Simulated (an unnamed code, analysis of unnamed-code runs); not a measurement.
# Charge state −1 of Cl_i (4-fold void) in Li2ZnCl4 (Fd-3m), part 2 of 3

Aim: the structure, spin and electronic states of Cl_i (4-fold void) in Li2ZnCl4 (Fd-3m) with charge −1. The model is a cell of 56 host atoms with 1 Cl put in.

unnamed code; plane-wave PAW DFT, PBEsol; relaxation and single points of a defect supercell at fixed charge in a uniform background.

So far: The structure; Relaxation, PBEsol.

### Step 3. Levels and charges at this geometry

Level of this step: plane-wave PAW DFT, PBEsol; single point of a charged defect supercell on the structure relaxed with PBEsol; PAW set soft_1 (unnamed code).

This run also reports how far each state near the gap is spread.

The input, qm1.point/input.yaml:

```yaml
crystal:
  checkpoint: "../qm1.relax_smeared.run"
  host: checkpoint
total_charge: -1
basis:
  ecutwfc: 420
  xc_grid: 2
hamiltonian:
  xc: pbesol
  pseudopotentials: { kind: paw, paw: { folder: soft_1 }, xc_functional: pbe }
kpoints:
  mp_grid: { grid: [1, 1, 1] }
scf:
  occupations: { method: fermi_dirac, width: 0.01 }
  max_iter: 60
output:
  forces: true
  eigenvalues: true
  charged_corrections:
    epsilon: 3.24
    static_epsilon: 8.04
    defect_position: [0.125, 0.408707, 0.341293]
  eigenstates: { localisation: true }
  populations: true
  band_densities: [{ bands: [v1, v1] }, { bands: [c1, c1] }]
  write_density: true
  write_potential: true
  volumetric_format: npy
checkpoint:
  read: "../qm1.relax_smeared.run"
  write: "../qm1.point.run"
  compress: false
  write_wavefunctions: false
  write_every: 100000
```

The run is started by

```bash
$ dft run input.yaml --threads 4 --pin off --max-ram 7536MiB --backend cpu --events-out ev --progress --plain --runs-dir out
```

Numbers of over 12 decimals in the logs are rounded to 6 here.

What it wrote:

```text
[...]
crystal.checkpoint: the structure is that of <dir>, a `relax` run, at its step 18: its result, under pbesol at a charge of -1 e; 57 atoms read, 0 with a starting moment; crystal.structure_sha256 for this input is
[...]
Crystal: 57 atoms, lattice volume = 1071.315 Å³
Basis set: ecut = 420 eV, 20863 PW (Γ), exchange–correlation on 144×144×144 points (8 copies of the dense FFT grid, shifted against one another)
Bands: 245, of which v1, the nominal top of the filled ones, is band 188 counted from 1 (187 counted from 0)
Symmetry: 1 space group operations
[...]
k-points: 1
[...]
Stability of the state it starts from, as read at its close in the unpolarized treatment: not read negative (Ritz values of 1 − χ₀K, real part plus size of imaginary part, from 1.1 to 1.3, by its mixing steps under no symmetry)
[...]
SCF iter   1: F=—  HF=-64581.240690 eV  |F-HF|=—  |Δ(HF+E_count)|=         —  Δρ=1.34e-6  dr2=2.01e-8  ethr=1.69e-11  ⟨swp⟩=5.0  Hψ=599  notcnv=0
[...]
SCF iter   2: F=-64581.240690 eV  HF=-64581.240690 eV  |F-HF|=6.18e-9  |Δ(HF+E_count)|=   1.05e-8  Δρ=8.47e-7  dr2=9.34e-9  ethr=5.34e-12  ⟨swp⟩=7.0  Hψ=1240  notcnv=0
SCF 1 converged in 2 iterations: F = -64581.240690 eV  dr2 = 9.34e-9
[...]
SCF converged after 2 iterations
Free energy (F): -64581.240690 eV
[...]
Internal energy: -64581.240690 eV  (E = F + TS)
E sigma→0 (E₀):  -64581.240690 eV
Fermi energy:    4.999976 eV
[...]
--- Forces (eV/Å), atoms counted from 1 ---
  atom   1  Li    -0.00035489     0.00048300     0.00004596
  atom   2  Li     0.00009494    -0.00052400    -0.00007708
  atom   3  Li    -0.00186448    -0.00066228     0.00078539
  [... 6 atoms left out ...]
  atom  10  Li     0.00087935    -0.00114272    -0.00035457
  [... 7 atoms left out ...]
  atom  18  Zn    -0.00135799     0.00170221     0.00237941
  [... 2 atoms left out ...]
  atom  21  Zn     0.00269356    -0.00160106    -0.00055785
  [... 9 atoms left out ...]
  atom  31  Cl     0.00121075     0.00294220    -0.00135016
  [... 1 atom left out ...]
  atom  33  Cl    -0.00132522    -0.00075974    -0.00156991
  [... 7 atoms left out ...]
  atom  41  Cl     0.00061596    -0.00067660     0.00011491
  [... 4 atoms left out ...]
  atom  46  Cl    -0.00203510    -0.00111607     0.00022228
  [... 6 atoms left out ...]
  atom  53  Cl     0.00012449    -0.00210056     0.00009454
  [... 3 atoms left out ...]
  atom  57  Cl    -0.00086633     0.00181967    -0.00419869
  max |Σ_I F_I| component: 3.18e-5 eV/Å
--- Charged-cell corrections in eV (Makov–Payne, q = -1.000 e, ε = 3.240 of the electrons, 8.040 with the ions) ---
[...]
E_corr1          = +0.616182  (monopole, q²α_M/2εL)
  F Makov-Payne    = n/a  (the rows are of the electrons' constant alone; dft place-levels tells what screens the charge)
[...]
--- Band table (eV) ---
[...]
--- Löwdin populations: 57 sites ---
  site symbol       q [e]
     0     Li      2.3527
     1     Li      2.3523
     2     Li      2.3436
  [... 6 atoms left out ...]
     9     Li      2.3411
  [... 7 atoms left out ...]
    17     Zn     10.6237
  [... 2 atoms left out ...]
    20     Zn     10.6120
  [... 9 atoms left out ...]
    30     Cl      7.6222
  [... 1 atom left out ...]
    32     Cl      7.6005
  [... 7 atoms left out ...]
    40     Cl      7.6084
  [... 4 atoms left out ...]
    45     Cl      7.6249
  [... 6 atoms left out ...]
    52     Cl      7.6048
  [... 3 atoms left out ...]
    56     Cl      7.5830
  spilling = 0.006877 (of n_electrons = 376.000000)
--- Band densities, each state counted as filled ---
  window                                       electrons  max residual (eV)  cut levels
  bands: [v1, v1]                               2.000000             2.6e-9           0
  bands: [c1, c1]                               2.000000             1.4e-5           0
```

Wall time 4.8 s (4 threads of Arm Neoverse V2, shared host); peak memory 1.1 GiB.

From eigenstates.tsv, first k-point; energies on the run's zero. The participation number counts the atoms that a state is spread over, of 57; bands count from 0.

```
spin  band  energy (eV)  occupation  participation  largest share on  share
both   182        2.370        2.00           34.2              Cl57   0.06
both   183        2.468        2.00           24.1              Cl50   0.09
both   184        2.509        2.00            8.2              Cl49   0.23
both   185        2.601        2.00            6.5              Cl49   0.32
both   186        2.929        2.00            5.1              Cl57   0.31
both   187        3.448        2.00            5.9              Cl49   0.29
both   188        6.552        0.00           35.8              Zn21   0.06
both   189        6.755        0.00           33.9              Zn19   0.06
both   190        7.913        0.00           14.3              Zn18   0.17
both   191        8.168        0.00           17.9              Zn21   0.13
both   192        8.219        0.00           10.2              Zn20   0.21
```

Under PBEsol at the zone centre alone, the highest filled state is spread over 6 of 57 atoms, and the lowest empty one, 3.10 eV above it, is spread over 36 of 57 atoms.

Valence electrons by atom (Löwdin), nearest atoms first, with the excess over far atoms of the same element, which can also hold differences between inequivalent host sites (the log counts sites from 0):

```
atom  distance from the centre (Å)  electrons  excess
Cl57                          0.61      7.583  -0.019
Zn18                          2.17     10.624   0.014
Zn21                          2.25     10.612   0.002
Cl33                          2.72      7.601  -0.001
Cl46                          2.85      7.625   0.023
Li10                          2.88      2.341  -0.012
Cl41                          2.92      7.608   0.007
Cl53                          2.96      7.605   0.003
```

Smooth density of the highest filled band in the bc plane at fractional x = 0.125, through the centre, with atoms of Li and Cl within 0.45 Å of it.

Ten steps, logarithmic in the rise over the least value, from '_' (0.00 Å⁻³) to '@' (0.35 Å⁻³), each cell a mean:
```
__..::----..--**%%##++::__________________________________
__..==****==..--++++==::__________________________________
======##%%**--__..::::..______________________________..::
**%%##++##**--..______________________________________..--
**%%%%++::--::..________________________________________--
--++**==..________________________________________....__..
__::::::__________....__________________________..--====..
..________________....______________________......==****==
::__________________......________________..::==++==++**==
..__________________..::::..________________::++##**----::
____________________......__________________..--++++==..__
________________________________________::::..__::::::..__
______________________....::..____::--..++**==::__________
____..________________::--==--..::++##++**##**==::________
______________________--****++::::**%%##==****==::......__
______......____..::::--**%%##--..++####----==--::________
______....______::==****==****--__--====::__....__________
________________::==##%%##--....__..::::..________________
__________________::==****==______________________________
______________..::----::....______________________________
______________::++##%%**==::______________________________
__________..::::++@@@@%%**--..____________________________
__________::++####**%%##++--..____________________________
__________::++%%@@%%==----..______________________________
```
Columns run along b (10.2 Å), rows up along c (10.2 Å). Atoms in or near the plane, at fractional coordinates: Li at (0.13, 0.62), Li at (0.63, 0.17), Li at (0.40, 0.85), Li at (0.90, 0.38), Cl at (0.37, 0.62), Cl at (0.87, 0.13), Cl at (0.10, 0.85), Cl at (0.68, 0.40), Cl at (0.32, 0.05), Cl at (0.88, 0.63), Cl at (0.12, 0.38), Cl at (0.63, 0.88), Cl at (0.43, 0.30).

Smooth density of the lowest empty band in the bc plane at fractional x = 0.125, through the centre, with atoms of Li and Cl within 0.45 Å of it.

Ten steps, logarithmic in the rise over the least value, from '_' (0.00 × 1e-2 Å⁻³) to '@' (2.07 × 1e-2 Å⁻³), each cell a mean:
```
++==::::..__..--++****++++++++++++==..::..____..::--==++**
----**##**--..--++****++++++++====::==##**::__::--==++++++
..**%%@@%%==..--==++====------::::++##%%##--..--========--
::********--..--====--++==....__++##%%%%**::==++++====--..
..----::..::--======::----______--**##++--==****++==--::__
____..::--====++====::____________....--++**##**==::..____
__..::--====++++==--..::::..__....::==++**##**==::++++==..
..::::::--======--..--****==__::--==++++****==--##%%%%**::
::--::++==::----::::++####++..--====++++++==::++%%%%##++..
====----==::::....++####**----++++++====--::..++%%##==::--
++++==--::::..__..==****==::++****++==--..____--==--::==++
++++++==::..______..::..::++******++::....________..--++++
++++==::....____________--++****++::--++++==..__..::==++++
==--::--****--________....::--==::==######++......::::--==
..::++**####++..____--++**++::..::**%%%%**--..::::----::::
__++##%%%%**--::::..==%%@@%%**--::++****==..::----::--::__
__--**##**--==++++----**##%%**--..::::::..::====--::....__
____....::++**##**++--::..--::________..::========::..____
__..::--++**####**++==--::..........::..--======--......__
__::--==++****++--::::....::----::--++::--==----..--**++::
..--========----**####++....--==------------::::==**####--
--==++====--..++%%@@@@##--..--========----::__==##%%%%**::
++++++==--::..==**####++::::==++++++==--::..__::++**++----
**++==--::..__..==**==----==++++++==--::..______....::==++
```
Columns run along b (10.2 Å), rows up along c (10.2 Å). Atoms in or near the plane, at fractional coordinates: Li at (0.13, 0.62), Li at (0.63, 0.17), Li at (0.40, 0.85), Li at (0.90, 0.38), Cl at (0.37, 0.62), Cl at (0.87, 0.13), Cl at (0.10, 0.85), Cl at (0.68, 0.40), Cl at (0.32, 0.05), Cl at (0.88, 0.63), Cl at (0.12, 0.38), Cl at (0.63, 0.88), Cl at (0.43, 0.30).

Electrostatic potential energy in the bc plane at fractional x = 0.125, through the centre, with atoms of Li and Cl within 0.45 Å of it. With pseudopotentials it is smooth inside the atoms' cores, unlike the true potential.

Ten even steps from '_' (-37 eV) to '@' (9 eV), each cell a mean:
```
@@@@@@@@@@@@@@@@##**##%%@@@@@@@@@@##**##@@@@@@@@@@@@@@@@@@
@@##++==##@@@@@@@@@@%%%%%%@@@@@@++..__..**@@@@@@@@@@@@@@@@
%%--____..##@@@@@@%%++--==##%%%%--______--%%@@@@@@@@@@@@@@
##..______**@@@@@@%%==__..**%%%%++..____++%%@@@@@@@@@@@@@@
%%==....--%%@@@@@@%%**==++##@@@@%%**++**%%@@@@@@@@@@@@@@@@
@@%%####%%@@@@@@@@@@%%%%%%@@@@@@@@@@@@@@@@@@@@@@@@@@@@@@@@
@@@@@@%%%%@@@@@@@@%%####%%@@@@@@@@@@@@@@@@@@@@@@%%####%%@@
@@@@##****%%@@@@%%==....==%%@@@@@@@@@@@@@@@@@@%%--....==%%
@@%%++....++%%@@##..____..**@@@@@@@@@@@@@@@@@@**______..##
@@%%++::::**%%@@##::____..##@@@@@@@@@@@@@@@@@@##..____::##
@@@@%%**##%%@@@@@@**====**%%@@@@@@@@@@@@@@@@@@@@##====##@@
@@@@@@@@@@@@@@@@@@@@@@@@@@@@@@@@@@@@@@@@@@@@@@@@@@@@@@@@@@
@@@@%%####%%@@@@@@@@@@@@@@@@@@@@@@%%**----**@@@@@@%%%%@@@@
@@##--....++%%@@@@@@@@@@@@@@@@@@@@##..____::##@@%%++++**%%
%%++______..##@@@@@@@@%%##%%@@@@@@**..____..**%%**::__--##
@@**..____--%%@@@@@@##--::--**@@@@%%++::::++%%@@##--::++%%
@@%%**==++##%%@@@@@@++..____==%%@@@@@@%%%%@@@@@@%%####%%@@
@@@@@@@@@@@@@@@@@@%%**::__..++%%@@@@%%%%@@@@@@@@@@@@@@@@@@
@@@@@@@@@@@@@@@@@@@@%%##**##%%@@%%**++**%%@@@@@@##**##@@@@
@@@@@@@@@@@@@@@@@@@@@@@@@@@@@@@@##--__::##%%@@**::__..++@@
@@@@@@@@@@@@@@%%##**##@@@@@@@@@@##==::==##@@%%==______::%%
@@@@@@@@@@@@@@++..__::**@@@@@@@@%%%%####%%@@@@**..____==%%
@@@@@@@@@@@@%%--______==@@@@@@@@@@@@@@@@@@@@@@%%**==++%%@@
@@@@@@@@@@@@@@++..__..**@@@@@@@@@@@@@@@@@@@@@@@@@@@@@@@@@@
```
Columns run along b (10.2 Å; values clipped at the 3rd and 97th percentile), rows up along c (10.2 Å). Atoms in or near the plane, at fractional coordinates: Li at (0.13, 0.62), Li at (0.63, 0.17), Li at (0.40, 0.85), Li at (0.90, 0.38), Cl at (0.37, 0.62), Cl at (0.87, 0.13), Cl at (0.10, 0.85), Cl at (0.68, 0.40), Cl at (0.32, 0.05), Cl at (0.88, 0.63), Cl at (0.12, 0.38), Cl at (0.63, 0.88), Cl at (0.43, 0.30).

[end of part 2 of 3]

[Logs are printed without paths, hosts, clocks, repeated set-up lines and the standing remarks that a program may print on its own settings, such as how far it seeks lower states.]

[Hosts, paths, dates, database ids (printed as entryN), source tags and the programs' standing remarks are cut or masked in the printed files.]

[A defect's name tells the site on which it was built; relaxed atoms can leave that site.]

[For some hosts the program warned that the k-mesh of the response run may be too coarse for force constants and the static dielectric constant; such warnings are not shown here.]
